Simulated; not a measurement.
## LaNbO4 (C2/c): band gap by G0W0 on LDA

How far does one-shot GW move the LDA gap of LaNbO4 (C2/c)?

Calculated with an electronic-structure code; LDA, then G0W0 on it, plane waves, PAW.

**The experiments to reproduce.**

- Gap 4.35 eV: direct gap, Elliott-Toyozawa fit including exciton; UV-vis diffuse reflectance; powder (solid-state reaction, ground powder) (“Accurate Determination of the Bandgap Energy of the Rare-Earth Niobate Series”, 2023, pmc:9940290).

Report form: the programs' logs are mostly left out.

In doubt: masses and optical values from hybrid runs of this build are listed as unsure (in some of the runs), which bears on the screening that GW takes from such a start.

### 1. The structure

The structure is monoclinic, space group C2/c (No. 15). The conventional cell has a = 7.342 Å, b = 11.519 Å, c = 5.201 Å, α = 90.00°, β = 130.91°, γ = 90.00°. Nearest to La lie 8 O at 2.45 to 2.55 Å. Nb has 4 O at 1.85 to 1.91 Å nearest. Nearest to O lie 1 Nb at 1.85 Å and 2 La at 2.45 to 2.52 Å. Nearest to O lie 2 Nb at 1.91 to 2.50 Å and 2 La at 2.49 to 2.55 Å. Farther neighbours and most contacts between anions are not listed.

Geometry: measured cell, ions relaxed with LDA. The runs that relaxed it are not among those shown. Spin-orbit coupling is left out unless a step names it. The default PAW set here is soft_2. Its files were made with PBE.

### 2. The LDA band structure

Levels along a band path and on the mesh show where this functional puts the band edges.

This step: DFT, LDA, plane waves, PAW.

input.yaml

```yaml
crystal:
  lattice:
    - [3.6708003299, -5.7595, 0.0]
    - [3.6708003299, 5.7595, 0.0]
    - [-3.4059400324, 0.0, 3.931042379]
  atoms:
    - { symbol: La, position: [0.6299844719, 0.3700155281, 0.25] }
    - { symbol: La, position: [0.3700155281, 0.6299844719, 0.75] }
    - { symbol: Nb, position: [0.1021045416, 0.8978954584, 0.25] }
    - { symbol: Nb, position: [0.8978954584, 0.1021045416, 0.75] }
    - { symbol: O, position: [0.0552478889, 0.6492337013, 0.3415243402] }
    - { symbol: O, position: [0.3507662987, 0.9447521111, 0.1584756598] }
    - { symbol: O, position: [0.9447521111, 0.3507662987, 0.6584756598] }
    - { symbol: O, position: [0.6492337013, 0.0552478889, 0.8415243402] }
    - { symbol: O, position: [0.7953590848, 0.7316029856, 0.8130016407] }
    - { symbol: O, position: [0.2683970144, 0.2046409152, 0.6869983593] }
    - { symbol: O, position: [0.2046409152, 0.2683970144, 0.1869983593] }
    - { symbol: O, position: [0.7316029856, 0.7953590848, 0.3130016407] }
kpoints:
  mp_grid: { grid: [6, 6, 6] }
  band_path:
    path:
      - [[0.0, 0.0, 0.0], [0.0, 0.0, 0.5], [-0.33158348, 0.33158348, 0.5]]
      - [[-0.66841652, -0.33158348, 0.5], [-0.5, -0.5, 0.5], [0.0, 0.0, 0.0], [-0.5, 0.5, 0.0]]
      - [[-0.5, 0.0, 0.5], [0.0, 0.0, 0.0], [-0.5, 0.0, 0.0]]
    npoints: 10
hamiltonian:
  xc: lda
scf:
  occupations: { method: fermi_dirac, width: 0.02 }
  n_extra_bands: 8
output:
  eigenvalues: true
```

On the command line:

```
$ dft run input.yaml --threads 24 --pin off --max-ram 82944MiB --backend cuda --events-out ev --progress --plain --runs-dir out --devices 1 --max-vram 78GiB
```

Wall time 1.8 s (1 × NVIDIA GB200 (shared by 2 runs) with 24 threads of Arm Neoverse V2, shared host); peak memory 1 GiB; 4.7 s of CPU time.

This step gave:

| Quantity | Value |
| --- | --- |
| filled bands | 48 |
| gap | 3.660 eV |
| valence top at | Γ |
| conduction bottom at | Y |
| least direct gap | 3.820 eV |

Over mesh and path the gap is 3.660 eV, from k = Γ to k = (-0.500, 0.500, 0.000). The least direct gap found is 3.820 eV, at k = (-0.500, 0.500, 0.000).

Electronic bands along the path, in eV, zero at the top of the highest nominally filled band:

| point | band 45 | band 46 | band 47 | band 48 | band 49 | band 50 | band 51 | band 52 |
| --- | --- | --- | --- | --- | --- | --- | --- | --- |
| Γ | -0.59 | -0.53 | -0.31 | 0.00 | 4.01 | 4.06 | 4.31 | 4.57 |
| halfway | -0.68 | -0.53 | -0.42 | -0.24 | 3.82 | 4.14 | 4.49 | 4.51 |
| A | -0.76 | -0.76 | -0.57 | -0.57 | 3.78 | 3.78 | 4.40 | 4.40 |
| halfway | -0.64 | -0.64 | -0.47 | -0.47 | 3.82 | 3.82 | 4.43 | 4.43 |
| I2 | -0.50 | -0.50 | -0.37 | -0.37 | 3.90 | 3.90 | 4.47 | 4.47 |
| jump to I | -0.50 | -0.50 | -0.37 | -0.37 | 3.90 | 3.90 | 4.47 | 4.47 |
| halfway | -0.46 | -0.46 | -0.34 | -0.34 | 3.93 | 3.93 | 4.48 | 4.48 |
| M2 | -0.44 | -0.44 | -0.34 | -0.34 | 3.94 | 3.94 | 4.49 | 4.49 |
| halfway | -0.74 | -0.63 | -0.32 | -0.24 | 4.09 | 4.15 | 4.42 | 4.48 |
| Γ | -0.59 | -0.53 | -0.31 | 0.00 | 4.01 | 4.06 | 4.31 | 4.57 |
| halfway | -0.61 | -0.48 | -0.24 | -0.05 | 3.84 | 4.10 | 4.25 | 4.64 |
| Y | -0.49 | -0.35 | -0.26 | -0.16 | 3.66 | 4.13 | 4.24 | 4.58 |
| jump to L2 | -0.70 | -0.53 | -0.35 | -0.23 | 4.11 | 4.14 | 4.43 | 4.75 |
| halfway | -0.56 | -0.48 | -0.35 | -0.19 | 4.01 | 4.16 | 4.37 | 4.61 |
| Γ | -0.59 | -0.53 | -0.31 | 0.00 | 4.01 | 4.06 | 4.31 | 4.57 |
| halfway | -0.64 | -0.46 | -0.39 | -0.15 | 4.06 | 4.13 | 4.30 | 4.50 |
| V2 | -0.57 | -0.49 | -0.31 | -0.31 | 4.10 | 4.16 | 4.29 | 4.39 |

### 3. The quasiparticle correction

G0W0 replaces the xc potential by a self-energy built once from the orbitals of the start. Levels are corrected in the window of bands that the input names, at points of the mesh.

This step: G0W0 on LDA, plane waves, PAW.

input.yaml, the sections that differ from step 2:

```yaml
kpoints:
  mp_grid: { grid: [4, 4, 4] }
scf:
  occupations: { method: fixed }
gw:
  n_empty_bands: 763
  ecut_chi: 160.0
  qp_bands: [v4, c4]
  qp_kpoints: band_edges
  screening: { model: contour_deformation }
# crystal, hamiltonian: as in step 2
# output: removed
```

Elapsed: 61 s, on 1 × NVIDIA GB200 (shared by 2 runs) with 24 threads; peak memory 4.4 GiB; 3 min of CPU time.

This step gave:

```
bands summed                                    : 811
RPA ε∞ on this mesh (eigenvalues)               : 4.487, 4.595, 4.996
plane waves in the screening matrix             : 749
q-points in the mesh                            : 64
G0W0 gap over the corrected points              : 5.364 eV
k of the valence top                            : 0, 0, 0
k of the conduction bottom                      : -0.5, -0.5, 0
starting gap on the mesh                        : 3.660 eV
Z at the valence top                            : 0.7430
Z at the conduction bottom                      : 0.7952
least direct G0W0 gap over the corrected points : 5.509 eV
```

Over all 24 irreducible mesh points the G0W0 gap is 5.364 eV, from k = Γ to k = (-0.500, -0.500, 0.000). The LDA gap of this run on the mesh is 3.660 eV. The two states that bound the G0W0 gap lie that far apart at the start, so the correction of the gap is 5.364 − 3.660 = +1.704 eV. The start of this run differs from the step before in mesh (6×6×6 and 4×4×4). The program marks 1 of the 192 corrected levels as in doubt (energies apart), neither edge state among them.

Labels follow the order of the start: v1 is the top filled band, c1 the lowest empty one; levels that stay degenerate share a row, the window can cut a multiplet, doubted levels are not marked in this list, bands outside the window were not corrected, and the list may be a part of the corrected levels. Levels before and after the correction, in eV, zero at the valence-band top of each column:

|  | conduction bottom | valence top |
| --- | --- | --- |
| Kohn-Sham | 3.66 | 0.00 |
| G0W0 | 5.36 | 0.00 |

|  | level | occupation | energy (eV) |
| --- | --- | --- | --- |
| Kohn-Sham | Γ v3 | 2 | -0.534 |
| Kohn-Sham | Γ v2 | 2 | -0.308 |
| Kohn-Sham | Γ v1 | 2 | 0.000 |
| Kohn-Sham | Γ c1 | 0 | 4.009 |
| Kohn-Sham | Γ c2 | 0 | 4.057 |
| Kohn-Sham | Γ c3 | 0 | 4.307 |
| Kohn-Sham | (-0.5 -0.5 0) v3 | 2 | -0.348 |
| Kohn-Sham | (-0.5 -0.5 0) v2 | 2 | -0.262 |
| Kohn-Sham | (-0.5 -0.5 0) v1 | 2 | -0.160 |
| Kohn-Sham | (-0.5 -0.5 0) c1 | 0 | 3.659 |
| Kohn-Sham | (-0.5 -0.5 0) c2 | 0 | 4.130 |
| Kohn-Sham | (-0.5 -0.5 0) c3 | 0 | 4.238 |
| G0W0 | Γ v3 | 2 | -0.540 |
| G0W0 | Γ v2 | 2 | -0.323 |
| G0W0 | Γ v1 | 2 | 0.000 |
| G0W0 | Γ c1 | 0 | 6.135 |
| G0W0 | Γ c2 | 0 | 6.032 |
| G0W0 | Γ c3 | 0 | 6.341 |
| G0W0 | (-0.5 -0.5 0) v3 | 2 | -0.394 |
| G0W0 | (-0.5 -0.5 0) v2 | 2 | -0.297 |
| G0W0 | (-0.5 -0.5 0) v1 | 2 | -0.145 |
| G0W0 | (-0.5 -0.5 0) c1 | 0 | 5.364 |
| G0W0 | (-0.5 -0.5 0) c2 | 0 | 6.106 |
| G0W0 | (-0.5 -0.5 0) c3 | 0 | 6.363 |

The parts of the quasiparticle energy for the two states that bound the G0W0 gap, in eV on the run's own scale (QP = start + Σx + Σc − Vxc, with Σc at the quasiparticle energy):

| edge | k | band | start | Σx | Σc | Vxc | Z | QP |
| --- | --- | --- | --- | --- | --- | --- | --- | --- |
| valence top | Γ | 48 | 8.625 | −25.826 | 4.272 | −21.071 | 0.743 | 8.142 |
| conduction bottom | (-0.500, -0.500, 0.000) | 49 | 12.285 | −11.755 | −5.116 | −18.091 | 0.795 | 13.506 |

### 4. Spin-orbit coupling in LDA

This run has two-component orbitals with spin-orbit coupling.

This step: DFT, LDA with spin-orbit coupling, plane waves, PAW.

Changes to input.yaml since step 3:

```diff
@@ -19,3 +19,14 @@
 kpoints:
-  mp_grid: { grid: [4, 4, 4] }
+  mp_grid: { grid: [6, 6, 6] }
+  band_path:
+    path:
+      - [0.0, 0.0, 0.0]
+      - [0.0, 0.0, 0.5]
+      - [-0.33158348, 0.33158348, 0.5]
+      - [-0.66841652, -0.33158348, 0.5]
+      - [-0.5, -0.5, 0.5]
+      - [-0.5, 0.5, 0.0]
+      - [-0.5, 0.0, 0.5]
+      - [-0.5, 0.0, 0.0]
+    npoints: 1
 hamiltonian:
@@ -24,7 +35,7 @@
   occupations: { method: fixed }
-gw:
-  n_empty_bands: 763
-  ecut_chi: 160.0
-  qp_bands: [v4, c4]
-  qp_kpoints: band_edges
-  screening: { model: contour_deformation }
+  n_extra_bands: 16
+magnetization:
+  noncollinear: true
+  spin_orbit: true
+output:
+  eigenvalues: true
```

Elapsed: 4 s, on 1 × NVIDIA GB200 (shared by 2 runs) with 24 threads; peak memory 1.4 GiB.

Numbers from this step:

- gap: 3.660 eV
- valence top at: Γ
- conduction bottom at: Y
- least direct gap: 3.818 eV

Over mesh and listed points the gap is 3.660 eV, from k = Γ to k = (-0.500, 0.500, 0.000). The least direct gap found is 3.818 eV, at k = (-0.500, 0.500, 0.000). LDA+SOC against LDA: 3.660 − 3.660 = +0.000 eV, with the same mesh, set of files (read in its fully relativistic form for the spin-orbit run) and cutoff, and both edges at the same k points. The spin-orbit run sees mesh and listed points alone, so its gap is an upper bound: the coupling can move an edge off these points, and the change over the zone, its sign included where it is small, is not known.

### 5. The runs together

Each gap is the least one over the points named; times are wall times on shared hosts, not benchmarks. A G0W0 time includes the run's own self-consistent start. Runs with listed points see these and the mesh alone, so an edge that moves elsewhere is missed. Rows marked * are further runs, not shown as steps, whose inputs differ from the G0W0 step on the same start in the columns given; solver thresholds can differ too. Symmetry makes (-0.500, 0.500, 0.000) and (-0.500, -0.500, 0.000) one point.

| level | mesh | files, cutoff | bands summed, screening | points | gap (eV) | valence top | conduction bottom | least direct gap (eV) | time |
| --- | --- | --- | --- | --- | --- | --- | --- | --- | --- |
| LDA | 6×6×6 | soft_2 PAW, 420 eV | - | mesh and path | 3.660 | Γ | (-0.500, 0.500, 0.000) | 3.820 | 1.8 s |
| LDA+SOC | 6×6×6 | soft_2 PAW, 420 eV | - | mesh and listed points | 3.660 | Γ | (-0.500, 0.500, 0.000) | 3.818 | 4 s |
| G0W0@LDA* | 4×4×4 | soft_2 PAW, 420 eV | 173, 48 eV | all 24 irreducible mesh points | 5.530 | Γ | (-0.500, -0.500, 0.000) | 5.673 | 11 s |
| G0W0@LDA* | 4×4×4 | soft_2 PAW, 420 eV | 403, 96 eV | all 24 irreducible mesh points | 5.310 | Γ | (-0.500, -0.500, 0.000) | 5.456 | 21 s |
| G0W0@LDA | 4×4×4 | soft_2 PAW, 420 eV | 811, 160 eV | all 24 irreducible mesh points | 5.364 | Γ | (-0.500, -0.500, 0.000) | 5.509 | 61 s |
| G0W0@LDA* | 2×2×2 | soft_2 PAW, 420 eV | 403, 96 eV | all 6 irreducible mesh points | 5.311 | Γ | (-0.500, -0.500, 0.000) | 5.462 | 2.8 s |
| G0W0@LDA* | 4×4×4 | soft_2 PAW, 420 eV | 403, 96 eV, plasmon pole | all 24 irreducible mesh points | 5.331 | Γ | (-0.500, -0.500, 0.000) | 5.478 | 33 s |

Computed less measured, in eV, for the reports listed at the start; nothing is added to the computed values:

| row | computed (eV) | 4.35 eV (2023) |
| --- | --- | --- |
| LDA, gap | 3.660 | −0.690 |
| LDA+SOC, gap | 3.660 | −0.690 |
| G0W0@LDA, gap | 5.364 | +1.014 |
| G0W0@LDA, least direct gap | 5.509 | +1.159 |

### 6. Summary of results

```yaml
lda_gap_over_mesh_and_path: 3.660 eV, from k = Γ to k = (-0.500, 0.500, 0.000)
g0w0_lda_gap_over_all_24_irreducible_mesh_points: 5.364 eV, from k = Γ to k = (-0.500, -0.500, 0.000)
lda_soc_gap_over_mesh_and_listed_points: 3.660 eV
gw_settings: 4×4×4 mesh, 763 empty bands, screening to 160 eV
known_limits: finite bands, screening cutoff and k mesh; no spin-orbit coupling in G0W0
```

In words: Over all 24 irreducible mesh points the G0W0 gap is 5.364 eV, from k = Γ to k = (-0.500, -0.500, 0.000). The LDA gap of this run on the mesh is 3.660 eV. The two states that bound the G0W0 gap lie that far apart at the start, so the correction of the gap is 5.364 − 3.660 = +1.704 eV. The valence state moves by 8.142 − 8.625 = −0.483 eV and the conduction state by 13.506 − 12.285 = +1.221 eV, on the run's own scale; with 173 bands the edge states move by +0.018 and +1.888 eV, so the split between the edges depends on the bands and cutoff. Both edges that LDA shows over mesh and path lie at k points where levels were corrected. Levels at other points were not corrected, so a lower G0W0 gap elsewhere in the zone is not ruled out. From 173 bands and 48 eV to 811 bands and 160 eV the gap moves by 5.364 − 5.530 = −0.166 eV (rung by rung 5.530, 5.310, 5.364 eV); bands and screening cutoff rise together, so their parts are not told apart. The gap turns back along the series (5.530, 5.310, 5.364 eV), so no line is drawn and the limit is not known. With the 2×2×2 mesh in place of the 4×4×4 mesh and all else as in the G0W0@LDA row with 403 bands, the gap differs by 5.311 − 5.310 = +0.001 eV, and that of the start by 3.657 − 3.660 = −0.003 eV. With the plasmon pole model in place of the contour deformation model and all else as in the G0W0@LDA row with 403 bands, the gap differs by 5.331 − 5.310 = +0.021 eV. G0W0 on other starts in this series, not shown as steps and not all at these settings: 5.745 eV on HSE06 (4×4×4, soft_2 PAW, 403 bands, 96 eV) and 5.968 eV on PBE0 (4×4×4, soft_2 PAW, 403 bands, 96 eV). LDA+SOC against LDA: 3.660 − 3.660 = +0.000 eV, with the same mesh, set of files (read in its fully relativistic form for the spin-orbit run) and cutoff, and both edges at the same k points. The spin-orbit run sees mesh and listed points alone, so its gap is an upper bound: the coupling can move an edge off these points, and the change over the zone, its sign included where it is small, is not known. What spin-orbit coupling does to the G0W0 levels was not computed, so no sum with the G0W0 gap is formed. Against experiment, G0W0@LDA at 5.364 eV lies +1.014 eV from 4.35 eV (2023). The differences hold parts that these runs do not separate: finite bands, cutoffs and mesh, points of the zone that were not corrected, the start of G0W0, spin-orbit coupling missing from it, static nuclei, no electron-hole attraction, and what each experiment reads as the gap. How much each gives is not known from the steps shown. For the G0W0 step: the program marks 1 of the 192 corrected levels as in doubt (energies apart), neither edge state among them. The G0W0 runs are scalar-relativistic. The cell holds La; where the f levels lie against the gap was not analysed here. G0W0@LDA runs of this series with other atomic data on the same mesh, not shown as steps, give 5.306 eV (hard PAW, 930 eV, 403 bands, screening to 96 eV; the table's row with the same empty bands and screening cutoff has 5.310 eV); where bands and cutoffs differ too, the part of the files is not isolated.

[Paths, hosts, dates, memory and timing lines, banners, echoed tables and standing remarks are left out of the program output.]

[Logs are printed without paths, hosts, clocks, repeated set-up lines and the standing remarks that a program may print on its own settings, such as how far it seeks lower states.]

[Runs of the session that timed out or met a known fault of the program may be left out.]

[Cells called generated may have been cut or substituted from an entry of the Crystallography Open Database or the Materials Project.]

[Hosts, paths, dates, database ids (printed as entryN), source tags and the programs' standing remarks are cut or masked in the printed files.]

[Where an RPA ε∞ is given, it is that of the G0W0 mesh and is not shown converged in it. Names of k-points follow the symmetry that the program found, which can be lower than the space group named. Band edges on a path are those of the sampled points; other points can move an edge, and change direct to indirect where valleys lie close.]

[Hybrid gaps are those of their k-mesh and are not shown converged in it.]
